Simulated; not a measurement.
# LuTe (Fm-3m): following an unstable mode, part 2 of 3

Wanted: the energy along a soft mode of LuTe (Fm-3m) and the structure at the end.

DFT PBEsol, scalar-relativistic, plane waves, PAW; PAW set soft_1.

So far, highest frequency on the path or at a solved wavevector (cm⁻¹): step 2 (the dispersion) 158. Also lowest frequency on the path (cm⁻¹): step 2 -38.8.

### Step 5. Energy along the mode, all amplitudes (two of the runs are shown above)

An imaginary frequency means negative curvature, so the energy should fall and then rise again as anharmonic terms take over.

This step gave:

```
depth at the lowest point sampled  : 1.984 meV/atom
largest atomic shift at that point : 0.22 Å
```

The energy from the parent by largest atomic shift:

```tsv
largest atomic shift (Å)	energy from the parent (meV/atom)
0.000	0
0.040	-0.158
0.080	-0.618
0.140	-1.65
0.220	-1.98
0.320	5.47
```

Displacement at unit largest shift by atom:

```tsv
atom	x (Å)	y (Å)	z (Å)	size
Lu1	0.00	0.00	1.00	1.00
Lu2	0.00	0.00	-1.00	1.00
Lu3	0.00	0.00	1.00	1.00
Lu4	0.00	0.00	-1.00	1.00
Te5	0.00	0.00	-0.86	0.86
Te6	0.00	0.00	0.86	0.86
Te7	0.00	0.00	-0.86	0.86
Te8	0.00	0.00	0.86	0.86
```

The lowest of the steps tried is at 0.22 Å, 1.98 meV/atom below the parent; the bottom of the well need not coincide with a step.

### Step 6. Relaxation from the frozen mode

Starting from the lowest point found, all atoms and the cell are let go, so that strain and other modes of the same symmetry can join in.

The input, input.yaml:

```yaml
crystal:
  lattice:
    - [0.0, 0.0, -5.9497904669]
    - [5.9497904669, 0.0, 0.0]
    - [2.9748952335, -5.9497904669, -2.9748952335]
  atoms:
    - { symbol: Lu, position: [0.4630239079, 0.5, 0.0] }
    - { symbol: Lu, position: [0.0369760921, 0.0, 0.0] }
    - { symbol: Lu, position: [0.2130239079, 0.75, 0.5] }
    - { symbol: Lu, position: [0.7869760921, 0.25, 0.5] }
    - { symbol: Te, position: [0.5319597834, 0.0, 0.0] }
    - { symbol: Te, position: [-0.0319597834, 0.5, 0.0] }
    - { symbol: Te, position: [0.2819597834, 0.25, 0.5] }
    - { symbol: Te, position: [0.7180402166, 0.75, 0.5] }
kpoints:
  mp_grid: { grid: [8, 8, 8] }
hamiltonian:
  xc: pbesol
  pseudopotentials: { kind: paw, paw: { folder: soft_1 }, xc_functional: pbe }
scf:
  occupations: { method: methfessel_paxton, width: 0.2 }
output:
  forces: true
  stress: true
  eigenvalues: true
  write_density: true
  write_potential: true
  elf: true
  volumetric_format: npy
relax:
  adjacent_minimum: "off"
  f_tol: 0.002
  max_steps: 120
  cell: { stress_tol: 0.03 }
```

Started as:

```bash
> dft run input.yaml --threads 4 --pin off --max-ram 10240MiB --backend cpu --events-out ev --progress --plain --runs-dir out
```

Numbers of over 12 decimals in the logs are rounded to 6 here.

What it wrote:

```text
[...]
Crystal: 8 atoms, lattice volume = 210.623 Å³
Basis set: ecut = 420 eV, 4071 PW (Γ), exchange–correlation on 80×80×100 points (8 copies of the dense FFT grid, shifted against one another)
Bands: 99, of which v1, the nominal top of the filled ones, is band 82 counted from 1 (81 counted from 0)
Symmetry: 8 space group operations
[...]
k-points: 95 of 512
[...]
SCF iter   1: F=—  HF=-86068.168633 eV  |F-HF|=—  |Δ(HF+E_count)|=         —  Δρ=5.94e-2  dr2=1.36e1  ethr=3.10e-3  ⟨swp⟩=7.4  Hψ=39723  notcnv=0
[...]
SCF iter  12: F=-86063.670399 eV  HF=-86063.670399 eV  |F-HF|=1.54e-8  |Δ(HF+E_count)|=   1.90e-8  S|Δr|=    0.00e0  Δρ=4.22e-6  dr2=2.48e-8  ethr=5.44e-11  ⟨swp⟩=13.4  Hψ=96000  notcnv=0
SCF 1 converged in 12 iterations: F = -86063.670399 eV  dr2 = 2.48e-8
[...]
relax step   1: F+E_penalty+E_count = -86063.67039857 eV  Δ(F+E_penalty+E_count) = +0.000e0 eV  max|allowed force component| = 8.824e-2 eV/Å  Δτ_max = 0.0000 Å  P = -0.154 GPa  Ω = 210.623 Å³  (12 SCF iters, dr2 threshold 1.00e-7 eV, accepted)
Crystal: 8 atoms, lattice volume = 209.431 Å³
Basis set: ecut = 420 eV, 4085 PW (Γ), exchange–correlation on 80×80×100 points (8 copies of the dense FFT grid, shifted against one another)
[...]
iter 1 solved again at ethr=6.71e-5 eV; its pass at ethr=3.10e-3 eV (dr2=1.10e-1 eV) is discarded
[...]
SCF iter   9: F=-86063.679486 eV  HF=-86063.679487 eV  |F-HF|=5.45e-7  |Δ(HF+E_count)|=   3.58e-6  S|Δr|=    0.00e0  Δρ=1.90e-5  dr2=6.35e-7  ethr=4.88e-10  ⟨swp⟩=20.0  Hψ=149921  notcnv=0
SCF 2 converged in 9 iterations: F = -86063.679486 eV  dr2 = 6.35e-7
  Residual-converged pass: ⟨swp⟩=1.0  Hψ=9787  notcnv=0  max |occ|·‖R‖ = 7.1e-9 eV (tolerance 1.0e-8 eV)  dr2=6.35e-7  dr2_onsite=4.53e-7  max |Δocc| = 4.8e-11
relax step   2: F+E_penalty+E_count = -86063.67948597 eV  Δ(F+E_penalty+E_count) = -9.087e-3 eV  max|allowed force component| = 1.222e-1 eV/Å  Δτ_max = 0.0335 Å  P = +0.283 GPa  Ω = 209.431 Å³  energy of the carried Pulay correction = +3.648e-4 eV  (9 SCF iters, dr2 threshold 8.00e-7 eV, accepted)
Crystal: 8 atoms, lattice volume = 208.718 Å³
Basis set: ecut = 420 eV, 4065 PW (Γ), exchange–correlation on 80×80×100 points (8 copies of the dense FFT grid, shifted against one another)
[...]
SCF iter  10: F=-86063.750067 eV  HF=-86063.750067 eV  |F-HF|=1.46e-7  |Δ(HF+E_count)|=   3.36e-7  S|Δr|=    0.00e0  Δρ=8.79e-6  dr2=2.50e-7  ethr=4.88e-10  ⟨swp⟩=25.5  Hψ=150694  notcnv=0
SCF 3 converged in 10 iterations: F = -86063.750067 eV  dr2 = 2.50e-7
[...]
relax step   3: F+E_penalty+E_count = -86063.75006684 eV  Δ(F+E_penalty+E_count) = -7.058e-2 eV  max|allowed force component| = 1.818e-1 eV/Å  Δτ_max = 0.1207 Å  P = +0.511 GPa  Ω = 208.718 Å³  energy of the carried Pulay correction = +5.843e-4 eV  (10 SCF iters, dr2 threshold 8.00e-7 eV, accepted)
[... from here on, the SCF cycles and remarks between the steps are left out ...]
relax step   4: F+E_penalty+E_count = -86063.83194192 eV  Δ(F+E_penalty+E_count) = -8.188e-2 eV  max|allowed force component| = 1.681e-1 eV/Å  Δτ_max = 0.1927 Å  P = +1.144 GPa  Ω = 206.339 Å³  energy of the carried Pulay correction = +1.321e-3 eV  (10 SCF iters, dr2 threshold 8.00e-7 eV, accepted)
relax step   5: F+E_penalty+E_count = -86063.92382570 eV  Δ(F+E_penalty+E_count) = -9.188e-2 eV  max|allowed force component| = 6.120e-2 eV/Å  Δτ_max = 0.0296 Å  P = -0.176 GPa  Ω = 209.660 Å³  energy of the carried Pulay correction = +2.946e-4 eV  (9 SCF iters, dr2 threshold 8.00e-7 eV, accepted)
relax step   6: F+E_penalty+E_count = -86064.00067154 eV  Δ(F+E_penalty+E_count) = -7.685e-2 eV  max|allowed force component| = 1.441e-1 eV/Å  Δτ_max = 0.1424 Å  P = -0.532 GPa  Ω = 209.756 Å³  energy of the carried Pulay correction = +2.652e-4 eV  (10 SCF iters, dr2 threshold 8.00e-7 eV, accepted)
relax step   7: F+E_penalty+E_count = -86063.96669234 eV  Δ(F+E_penalty+E_count) = +3.398e-2 eV  max|allowed force component| = 2.375e-1 eV/Å  Δτ_max = 0.0867 Å  P = +0.955 GPa  Ω = 207.387 Å³  energy of the carried Pulay correction = +9.956e-4 eV  (10 SCF iters, dr2 threshold 8.00e-7 eV, rejected (line search))
relax step   8: F+E_penalty+E_count = -86064.02312864 eV  Δ(F+E_penalty+E_count) = -2.246e-2 eV  max|allowed force component| = 4.663e-2 eV/Å  Δτ_max = 0.0422 Å  P = -0.215 GPa  Ω = 209.122 Å³  energy of the carried Pulay correction = +4.597e-4 eV  (14 SCF iters, accepted)
relax step   9: F+E_penalty+E_count = -86064.03045371 eV  Δ(F+E_penalty+E_count) = -7.325e-3 eV  max|allowed force component| = 1.303e-2 eV/Å  Δτ_max = 0.0589 Å  P = -0.041 GPa  Ω = 208.393 Å³  energy of the carried Pulay correction = +6.845e-4 eV  (11 SCF iters, dr2 threshold 2.10e-7 eV, accepted)
relax step  10: F+E_penalty+E_count = -86064.03106558 eV  Δ(F+E_penalty+E_count) = -6.119e-4 eV  max|allowed force component| = 9.944e-3 eV/Å  Δτ_max = 0.0143 Å  P = -0.026 GPa  Ω = 208.154 Å³  energy of the carried Pulay correction = +7.581e-4 eV  (9 SCF iters, dr2 threshold 6.46e-8 eV, accepted)
relax step  11: F+E_penalty+E_count = -86064.03114032 eV  Δ(F+E_penalty+E_count) = -7.474e-5 eV  max|allowed force component| = 1.854e-3 eV/Å  Δτ_max = 0.0023 Å  P = +0.021 GPa  Ω = 208.072 Å³  energy of the carried Pulay correction = +7.837e-4 eV  (9 SCF iters, dr2 threshold 6.18e-9 eV, accepted)
[...]
SCF iter   7: F=-86064.031051 eV  HF=-86064.031051 eV  |F-HF|=0.00e0  |Δ(HF+E_count)|=  8.73e-11  S|Δr|=    0.00e0  Δρ=7.62e-8  dr2=6.75e-12  ethr=1.00e-12  ⟨swp⟩=12.0  Hψ=80273  notcnv=0
SCF 12 converged in 7 iterations: F = -86064.031051 eV  dr2 = 6.75e-12
relax step  12: F+E_penalty+E_count = -86064.03105069 eV  Δ(F+E_penalty+E_count) = +8.963e-5 eV  max|allowed force component| = 1.479e-3 eV/Å  Δτ_max = 0.0000 Å  P = +0.015 GPa  Ω = 208.072 Å³  stress off target by 2.90e-2 GPa  SCF on the basis re-selected at this cell (its energy is not comparable with the rows above)  (7 SCF iters)
basis re-selected at this cell: Δ(F+E_penalty+E_count) = +8.963e-5 eV, ΔP = -0.006 GPa vs the last step (what re-selecting the basis moved, of the pressure what is left beyond the Pulay correction that the steps carried, after the strain that the cell walked since its last selection, with what the two solves' SCF thresholds leave and, on support functions, any second-order correction that the steps lacked; it is no m [...]
SCF converged after 7 iterations
[...]
Free energy (F): -86064.031051 eV
[...]
Internal energy: -86064.034921 eV  (E = F + TS)
E sigma→0 (E₀):  -86064.032018 eV
Entropy (-TS):   0.003870 eV (0.484 meV/atom)
Fermi energy:    14.724435 eV
[...]
--- Forces (eV/Å), atoms counted from 1 ---
  atom   1  Lu    -0.00000000     0.00147923    -0.00014582
  atom   2  Lu    -0.00000000     0.00147923     0.00014582
  atom   3  Lu     0.00000000    -0.00147923    -0.00014582
  atom   4  Lu     0.00000000    -0.00147923     0.00014582
  atom   5  Te    -0.00000000     0.00093553     0.00011279
  atom   6  Te    -0.00000000     0.00093553    -0.00011279
  atom   7  Te     0.00000000    -0.00093553     0.00011279
  atom   8  Te     0.00000000    -0.00093553    -0.00011279
  max |Σ_I F_I| component: 0.00e0 eV/Å
--- Stress (GPa, compression-positive) ---
        0.007693      -0.000000       0.000000
       -0.000000       0.028983       0.000000
        0.000000       0.000000       0.008208
  P = ⅓ Tr σ = 0.0150 GPa (0.150 kbar)
--- Band table (eV; the first three rows and the last of 95) ---
  k-point 0: bands = [... 78 lower, 12.9835, 12.9835, 13.0291, 14.2280, 14.2280, 15.0602, 15.2665, 15.4643, ... 13 higher]
  k-point 1: bands = [... 78 lower, 12.9906, 12.9907, 13.0625, 14.0979, 14.0979, 14.9708, 15.4070, 15.5267, ... 13 higher]
  k-point 2: bands = [... 78 lower, 13.0026, 13.0026, 13.1538, 13.7972, 13.7972, 14.7549, 15.6856, 15.6856, ... 13 higher]
  k-point 94: bands = [... 78 lower, 11.3336, 11.3336, 15.3353, 15.3353, 15.3362, 15.3362, 16.6404, 16.6404, ... 13 higher]
--- Relaxed structure (11 steps of the walk, 10 accepted, 1 SCFs on fresh bases) ---
  F+E_penalty+E_count = -86064.03105069 eV   max|allowed force component| = 1.479e-3 eV/Å   (the final SCF, on the basis selected at the relaxed cell)
  cell:  # Å, volume = 208.0716 Å³
    - [2.4026663680996416e-17, 2.4272517948874416e-11, -5.776639]
    - [5.776656, 2.4272608927649418e-11, -2.402666368076264e-17]
    - [2.888328, -6.235354, -2.888320]
  atoms:
    - { symbol: Lu, position: [0.464991, 0.465061, 0.069879] }
    - { symbol: Lu, position: [-0.034869, -0.034939, 0.069879] }
    - { symbol: Lu, position: [0.284869, 0.784939, 0.430121] }
    - { symbol: Lu, position: [0.785009, 0.284939, 0.430121] }
    - { symbol: Te, position: [0.525170, 0.025107, -0.050214] }
    - { symbol: Te, position: [0.025044, 0.525107, -0.050214] }
    - { symbol: Te, position: [0.224956, 0.224893, 0.550214] }
    - { symbol: Te, position: [0.724830, 0.724893, 0.550214] }
```

Elapsed: 9.3 min, on 4 threads of Arm Neoverse V2, shared host; peak memory 1.7 GiB; 37 min of CPU time.

Relaxation path:

```tsv
step	energy less that of the first step (eV)	largest force component (eV/Å)	pressure (GPa)	volume (Å³)
1	0.0000	0.0882	-0.15	210.62
2	-0.0091	0.1222	0.28	209.43
3	-0.0797	0.1818	0.51	208.72
4	-0.1615	0.1681	1.14	206.34
5	-0.2534	0.0612	-0.18	209.66
6	-0.3303	0.1441	-0.53	209.76
7	-0.2963	0.2375	0.95	207.39
8	-0.3527	0.0466	-0.22	209.12
9	-0.3601	0.0130	-0.04	208.39
10	-0.3607	0.0099	-0.03	208.15
11	-0.3607	0.0019	0.02	208.07
12*	-0.3607	0.0015	0.01	208.07
```

Relaxation steps marked * repeat the geometry before them on a plane-wave basis chosen anew for their cell, so energy and pressure can jump there. Relaxation step 7 was tried and not accepted.

Forces are held to the 8 operations that the run works with; a distortion that breaks them can't arise in this run.

```tsv
cell as run	before	after	change
a (Å)	5.950	5.777	-2.9 %
b (Å)	5.950	5.777	-2.9 %
c (Å)	7.287	7.454	+2.3 %
α (°)	65.91	67.20	+2.0 %
β (°)	65.91	67.20	+2.0 %
volume (Å³/atom)	26.33	26.01	-1.2 %
```

The atoms that moved most (Å, as changes of fractional coordinates times the final cell):

```tsv
atom	dx	dy	dz	length
Lu3	0.000	0.436	-0.213	0.485
Lu2	0.000	-0.436	0.213	0.485
Lu1	0.000	-0.436	-0.213	0.485
Lu4	0.000	0.436	0.213	0.485
Te6	0.000	0.313	-0.184	0.363
Te7	0.000	-0.313	0.184	0.363
Te5	0.000	0.313	0.184	0.363
Te8	0.000	-0.313	-0.184	0.363
```

Final coordinates:

```xyz
8
Lattice="0.0000 0.0000 -5.7766 5.7767 0.0000 0.0000 2.8883 -6.2354 -2.8883" Properties=species:S:1:pos:R:3 pbc="T T T"
Lu    2.8883   -0.4357   -2.8879
Lu    0.0000   -0.4357   -0.0004
Lu    5.7767   -2.6820   -2.8879
Lu    2.8883   -2.6820   -5.7770
Te    0.0000    0.3131   -2.8887
Te    2.8883    0.3131    0.0004
Te    2.8883   -3.4308   -2.8887
Te    5.7767   -3.4308   -5.7763
```

Numbers from this step:

* pressure: 0.01496 GPa
* volume per atom: 26.01 Å³

Electrostatic potential energy in the ab plane at fractional z = 0.070, with atoms of Lu within 0.2 Å of it. With pseudopotentials it is smooth inside the atoms' cores, unlike the true potential.

Ten even steps from '0' (-66 eV) to '9' (16 eV), each cell a mean:
```
0379986557998510
1589997668999731
6899998889999875
8999999999999998
9999999999999999
9999998788999999
7899985346899987
6799861004899865
5799851003799865
6899963115899876
8999986568999998
9999999889999999
9999999999999999
8899999999999987
4789998778999853
0489986567998610
```
Columns run along a (5.8 Å; values clipped at the 3rd and 97th percentile), rows up along b (5.8 Å). Atoms in or near the plane, at fractional coordinates: Lu at (0.46, 0.47), Lu at (0.97, 0.97).

Valence density in the ab plane at fractional z = 0.070, with atoms of Lu within 0.2 Å of it. It is the smooth field of the valence electrons, not physical close to the nuclei.

Ten steps, logarithmic in the rise over the least value, from '0' (0 e/Å³) to '9' (39 e/Å³), each cell a mean:
```
9520012331101479
7410011221000367
3100001111000134
0000000000000001
0000000000000000
1000001110000001
1100014553000111
2110037985100123
2110147995100123
2100026774100112
1100012331000011
0000000100000000
0000000000000000
1000000110000012
5200011111000145
8510012221100379
```
Columns run along a (5.8 Å), rows up along b (5.8 Å). Atoms in or near the plane, at fractional coordinates: Lu at (0.46, 0.47), Lu at (0.97, 0.97).

ELF in the ab plane at fractional z = 0.070, with atoms of Lu within 0.2 Å of it. It is the smooth field of the valence electrons, not physical close to the nuclei.

Ten even steps from '0' (0.08) to '9' (0.84), each cell a mean:
```
9931664335731698
9711675446730499
6201576667630146
1001356665420001
3321111111112333
7652001220014677
5663027985015765
4573069998216643
3563179899216643
4673059997116654
6763015762015776
6542000100013566
1111233333211111
2001467776520013
8401576556630279
9821664345731699
```
Columns run along a (5.8 Å), rows up along b (5.8 Å). Atoms in or near the plane, at fractional coordinates: Lu at (0.46, 0.47), Lu at (0.97, 0.97).

The distorted start has space group Ibam; the relaxation ends in P4/nmm.

### Step 7. The new phase in its own primitive cell

The relaxed structure is symmetrised, reduced to its primitive cell and relaxed tightly, as its phonons need.

System of this step: LuTe (P4/nmm). Symmetry: P4/nmm, No. 129, tetragonal system. Conventional cell: a = 4.085 Å, b = 4.085 Å, c = 6.235 Å, α = 90.00°, β = 90.00°, γ = 90.00°. Nearest to Lu lie 6 Te at 2.98 to 3.24 Å. Te has 6 Lu at 2.98 to 3.24 Å nearest. Farther neighbours and most contacts between anions are not listed.

input.yaml, the sections that differ from step 6:

```yaml
crystal:
  lattice:
    - [4.0847066713, 0.0, 0.0]
    - [0.0, 4.0847066713, 0.0]
    - [0.0, 0.0, 6.2353535839]
  atoms:
    - { symbol: Lu, position: [0.5, 0.0, 0.6801214921] }
    - { symbol: Lu, position: [0.0, 0.5, 0.3198785079] }
    - { symbol: Te, position: [0.0, 0.5, 0.8002136089] }
    - { symbol: Te, position: [0.5, 0.0, 0.1997863911] }
kpoints:
  mp_grid: { grid: [10, 10, 8] }
output:
  forces: true
  stress: true
  eigenvalues: true
relax:
  adjacent_minimum: "off"
  f_tol: 0.001
  max_steps: 60
  cell: { stress_tol: 0.01 }
# hamiltonian, scf: as in step 6
```

What it wrote:

```text
[...]
Crystal: 4 atoms, lattice volume = 104.036 Å³
Basis set: ecut = 420 eV, 2013 PW (Γ), exchange–correlation on 60×60×90 points (8 copies of the dense FFT grid, shifted against one another)
Bands: 50, of which v1, the nominal top of the filled ones, is band 41 counted from 1 (40 counted from 0)
Symmetry: 16 space group operations
[...]
k-points: 105 of 800
[...]
--- Relaxed structure (5 steps of the walk, 5 accepted, 1 SCFs on fresh bases) ---
[...]
cell:  # Å, volume = 104.0661 Å³
    - [4.081541, 0, 0.0]
    - [0, 4.081541, 0.0]
    - [0.0, 0.0, 6.246849]
  atoms:
    - { symbol: Lu, position: [0.5, 0, 0.679531] }
    - { symbol: Lu, position: [0, 0.5, 0.320469] }
    - { symbol: Te, position: [0, 0.5, 0.800396] }
    - { symbol: Te, position: [0.5, 0, 0.199604] }
[key lines of the parts left out:]
SCF converged after 7 iterations
Free energy (F): -43032.014975 eV
Fermi energy:    14.728295 eV
P = ⅓ Tr σ = 0.0002 GPa (0.002 kbar)
```

Elapsed: 57 s, on 4 threads; peak memory 0.75 GiB; 3.7 min of CPU time.

Relaxation path:

```tsv
step	energy less that of the first step (eV)	largest force component (eV/Å)	pressure (GPa)	volume (Å³)
1	0.0000	0.0079	0.01	104.04
2	-0.0001	0.0160	0.01	104.01
3	-0.0001	0.0039	0.00	104.05
4	-0.0001	0.0011	0.00	104.06
5	-0.0001	0.0002	0.00	104.07
6*	-0.0001	0.0002	0.00	104.07
```

Relaxation steps marked * repeat the geometry before them on a plane-wave basis chosen anew for their cell, so energy and pressure can jump there.

Forces are held to the 16 operations that the run works with; a distortion that breaks them can't arise in this run.

```tsv
conventional cell, symmetrised	before	after	change
a (Å)	4.085	4.082	-0.1 %
b (Å)	4.085	4.082	-0.1 %
c (Å)	6.235	6.247	+0.2 %
volume (Å³/atom)	26.01	26.02	+0.0 %
```

Final coordinates:

```xyz
4
Lattice="4.0815 0.0000 0.0000 0.0000 4.0815 0.0000 0.0000 0.0000 6.2468" Properties=species:S:1:pos:R:3 pbc="T T T"
Lu    2.0408    0.0000    4.2449
Lu    0.0000    2.0408    2.0019
Te    0.0000    2.0408    5.0000
Te    2.0408    0.0000    1.2469
```

This step gave:

| Property | Result |
| --- | --- |
| pressure | 2.26e-4 GPa |
| volume per atom | 26.02 Å³ |

The largest force component left is 0.17 meV/Å and the pressure is 0.000 GPa, within the tolerances set. The cell now holds 26.02 Å³/atom.

(Part 2 of 3 ends here.)

[Logs are printed without paths, hosts, clocks, repeated set-up lines and the standing remarks that a program may print on its own settings, such as how far it seeks lower states.]

[Hosts, paths, dates, database ids (printed as entryN), source tags and the programs' standing remarks are cut or masked in the printed files.]
